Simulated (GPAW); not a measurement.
# Energy-loss spectra of Mg2Ge at finite momentum

Aim: the loss function of Mg2Ge against energy and momentum transfer, as electron energy-loss or inelastic X-ray scattering sees it. The cell comes from an older database entry, whose edges can differ from later determinations, mostly by under a per cent.

Method: DFT, PBE, plane-wave PAW (GPAW data sets), scalar-relativistic, RPA, finite momentum transfer, in GPAW 26.7.0.

The database entry behind the starting cell differs from later determinations by our own check (0.1 to 0.3 % short, probably kX units), so it need not match the best structure at ambient conditions.

## (1) Starting point

The structure is cubic, space group Fm-3m (No. 225). Conventional cell: a = 6.378 Å, b = 6.378 Å, c = 6.378 Å, α = 90.00°, β = 90.00°, γ = 90.00°. Nearest to Ge lie 8 Mg at 2.76 Å. Nearest to Mg lie 4 Ge at 2.76 Å. Farther neighbours are not listed.

Structure file:

```xyz
3
Lattice="0.0000 3.1890 3.1890 3.1890 0.0000 3.1890 3.1890 3.1890 0.0000" Properties=species:S:1:pos:R:3 pbc="T T T"
Ge    0.0000    0.0000    0.0000
Mg    4.7835    4.7835    4.7835
Mg    1.5945    1.5945    1.5945
```

## (2) Bands for the response

The response needs many more empty bands than the density does.

This step: DFT, PBE, plane-wave PAW (GPAW data sets), scalar-relativistic, bands at fixed density (GPAW 26.7.0).

Contents of nscf.py:

```python
from ase.dft.bandgap import bandgap
from gpaw import GPAW, FermiDirac

calc = GPAW('gs.gpw').fixed_density(kpts={'size': (12, 12, 12), 'gamma': True}, nbands=66, convergence={'bands': 60},
                                    occupations=FermiDirac(0.05), txt='nscf.txt')
print('gap (eV)', bandgap(calc, output=None)[0])
print('direct gap (eV)', bandgap(calc, direct=True, output=None)[0])
print('top band over the Fermi level (eV)', min(calc.get_eigenvalues(kpt=k)[59] for k in range(len(calc.get_ibz_k_points()))) - calc.get_fermi_level())
calc.write('full.gpw', mode='all')
```

Launch:

```bash
$ OMP_NUM_THREADS=1 python nscf.py
```

Numbers of over 12 decimals in the logs are rounded to 6 here.

Log:

```text
Diagonalizing LCAO Hamiltonian
Converting LCAO to pw mode
convergence criteria:
- Maximum integral of absolute [eigenst]ate change: 4e-08 eV^2 / valence electron
maximum number of iterations: 150

SCF iterations
|iter     |      energy | eigst |  dens |
|iter:   1||             | +3.83 |       |
|iter:   2||             | +2.60 |       |
|iter:   3||             | +1.48 |       |
[...]
|iter:  17||             | -7.22 |       |
|iter:  18||             | -7.35 |       |
|iter:  19||             | -7.50c|       |
SCF steps: 19
  __  _  _
 | _ |_)|_||  |
 |__||  | ||/\| - 26.7.0

Versions:
  Python: 3.12.14
  ASE:    3.29.0
  Numpy:  2.5.5
  Scipy:  1.18.1
  Libxc:  7.0.0

Input parameters:
  mode=PW(ecut=500.0),
  convergence={'bands': 60},
  gpts=array([24, 24, 24]),
  kpts=MonkhorstPack(size=(12, 12, 12), gamma=True),
  maxiter=150,
  nbands=66,
  occupations=Occupations(name='fermi-dirac', width=0.05, fixmagmom=False),
  parallel={},
  xc=XC(name='PBE')

--- standard output ---
gap (eV) 0.125709
direct gap (eV) 1.079950
top band over the Fermi level (eV) 35.118177
```

It took 3 min on 1 thread of Intel Xeon Platinum 8488C (Sapphire Rapids), shared host; peak memory 0.31 GiB.

## (3) Loss at finite momentum

The inverse dielectric function at finite momentum is what electrons and inelastic X-rays measure.

This step: DFT, PBE, plane-wave PAW (GPAW data sets), scalar-relativistic, RPA, finite momentum transfer (GPAW 26.7.0).

Contents of eels.py:

```python
import numpy as np
from gpaw.response.df import DielectricFunction

df = DielectricFunction('full.gpw', frequencies={'type': 'nonlinear', 'domega0': 0.03, 'omega2': 8},
                        ecut=50,
                        eta=0.15,
                        nbands=60,
                        txt='df.txt')
for i, q_c in enumerate([[0.0833333333, 0.0000000000, 0.0000000000], [0.1666666667, 0.0000000000, 0.0000000000], [0.2500000000, 0.0000000000, 0.0000000000], [0.3333333333, 0.0000000000, 0.0000000000], [0.4166666667, 0.0000000000, 0.0000000000]]):
    df.get_eels_spectrum(xc='RPA', q_c=np.array(q_c), filename=f'eels_{i}.csv')
```

Launch:

```bash
$ OMP_NUM_THREADS=1 python eels.py
```

Log:

```text
Using integrator: PointIntegrator
NonLinearFrequencyDescriptor(from 0.000 to 119.164 eV, 555 points)
Nonperiodic BCs:  [False False False]
Using integrator: PointIntegrator
NonLinearFrequencyDescriptor(from 0.000 to 119.164 eV, 555 points)
Nonperiodic BCs:  [False False False]
Using integrator: PointIntegrator

Calculating chi0 body with:
    Ground state adapter containing:
    Number of spins: 1
    Number of kpoints: 1728
    Number of irreducible kpoints: 72
    Number of completely occupied states: 9
    Number of partially occupied states: 14

    Linear response parametrization:
    q_c: [0.0833333333, 0.0, 0.0]
    Number of frequency points: 555
    Planewave cutoff: 50.0
    Number of bands: 60
    Number of planewaves: 59
    Broadening (eta): 0.15

Integrating chi0 body.

Symmetries of q_c:
    Direct symmetries (Uq -> q): 6
    Indirect symmetries (TUq -> q): 0
In total 6 allowed symmetries.

364 groups of equivalent kpoints. 78.935185% reduction.

Integral kind: spectral function
```

It took 5.1 min on 1 thread; peak memory 0.31 GiB.

This step gave:

| Property | Result |
| --- | --- |
| centre of weight of the strongest loss peak in the window | 12.80 eV |

The loss function −Im 1/ε(q,E) has structure finer than the step of the table below, so its rows give means over 2 eV, whole bins alone (the curve runs from 0 to 35.0 eV). Peaks (eV: height): q = 0.14 Å⁻¹ 12.8: 5.98; q = 0.28 Å⁻¹ 12.9: 4.96; q = 0.43 Å⁻¹ 13.4: 3.77; q = 0.57 Å⁻¹ 14.0: 3.03; q = 0.71 Å⁻¹ 15.1: 2.81.

The momentum lies along (-0.58, 0.58, 0.58); shown as far as the bands summed reach, 35 eV; sum at mesh points, not converged in k. Table of loss function −Im 1/ε(q,E) by energy loss; means over each step:

| energy loss (eV) | q = 0.14 Å⁻¹ | q = 0.28 Å⁻¹ | q = 0.43 Å⁻¹ | q = 0.57 Å⁻¹ | q = 0.71 Å⁻¹ |
| --- | --- | --- | --- | --- | --- |
| 2 | 0.0143 | 0.0134 | 0.0113 | 0.00998 | 0.00942 |
| 4 | 0.0621 | 0.0523 | 0.0448 | 0.0367 | 0.0332 |
| 6 | 0.124 | 0.114 | 0.108 | 0.102 | 0.105 |
| 8 | 0.220 | 0.216 | 0.212 | 0.194 | 0.184 |
| 10 | 0.557 | 0.527 | 0.488 | 0.506 | 0.512 |
| 12 | 3.32 | 2.83 | 2.14 | 1.46 | 0.993 |
| 14 | 2.60 | 2.80 | 2.97 | 2.79 | 2.13 |
| 16 | 0.940 | 1.07 | 1.32 | 1.72 | 2.14 |
| 18 | 0.461 | 0.540 | 0.639 | 0.794 | 1.07 |
| 20 | 0.353 | 0.355 | 0.372 | 0.402 | 0.452 |
| 22 | 0.239 | 0.228 | 0.211 | 0.203 | 0.217 |
| 24 | 0.116 | 0.107 | 0.103 | 0.106 | 0.115 |
| 26 | 0.0757 | 0.0730 | 0.0690 | 0.0701 | 0.0747 |
| 28 | 0.0451 | 0.0497 | 0.0539 | 0.0542 | 0.0558 |
| 30 | 0.0226 | 0.0268 | 0.0320 | 0.0365 | 0.0406 |
| 32 | 0.0130 | 0.0154 | 0.0195 | 0.0242 | 0.0282 |
| 34 | 0.0108 | 0.0121 | 0.0143 | 0.0176 | 0.0207 |

## (4) Results

| Item | Value |
| --- | --- |
| centre of weight of the strongest loss peak in the window (loss at finite momentum, q = 0.14 per Å) | 12.8 eV |

In words: At q = 0.14 Å⁻¹ the loss function has distinct maxima near 12.8 eV. Loss at finite momentum: the centre of weight of the main loss peak, taken over the points above half height, moves from 12.8 eV at q = 0.14 Å⁻¹ to 15.0 eV at 0.71 Å⁻¹. Heights and fine structure depend on the k-mesh and the broadening typed. The window ends at 35 eV, and stronger loss can lie above it. 

[Machine, clock and banner lines and Python warnings are left out of the logs.]

[Logs are printed without paths, hosts, clocks, repeated set-up lines and the standing remarks that a program may print on its own settings, such as how far it seeks lower states.]

[Hosts, paths, dates, database ids (printed as entryN), source tags and the programs' standing remarks are cut or masked in the printed files.]
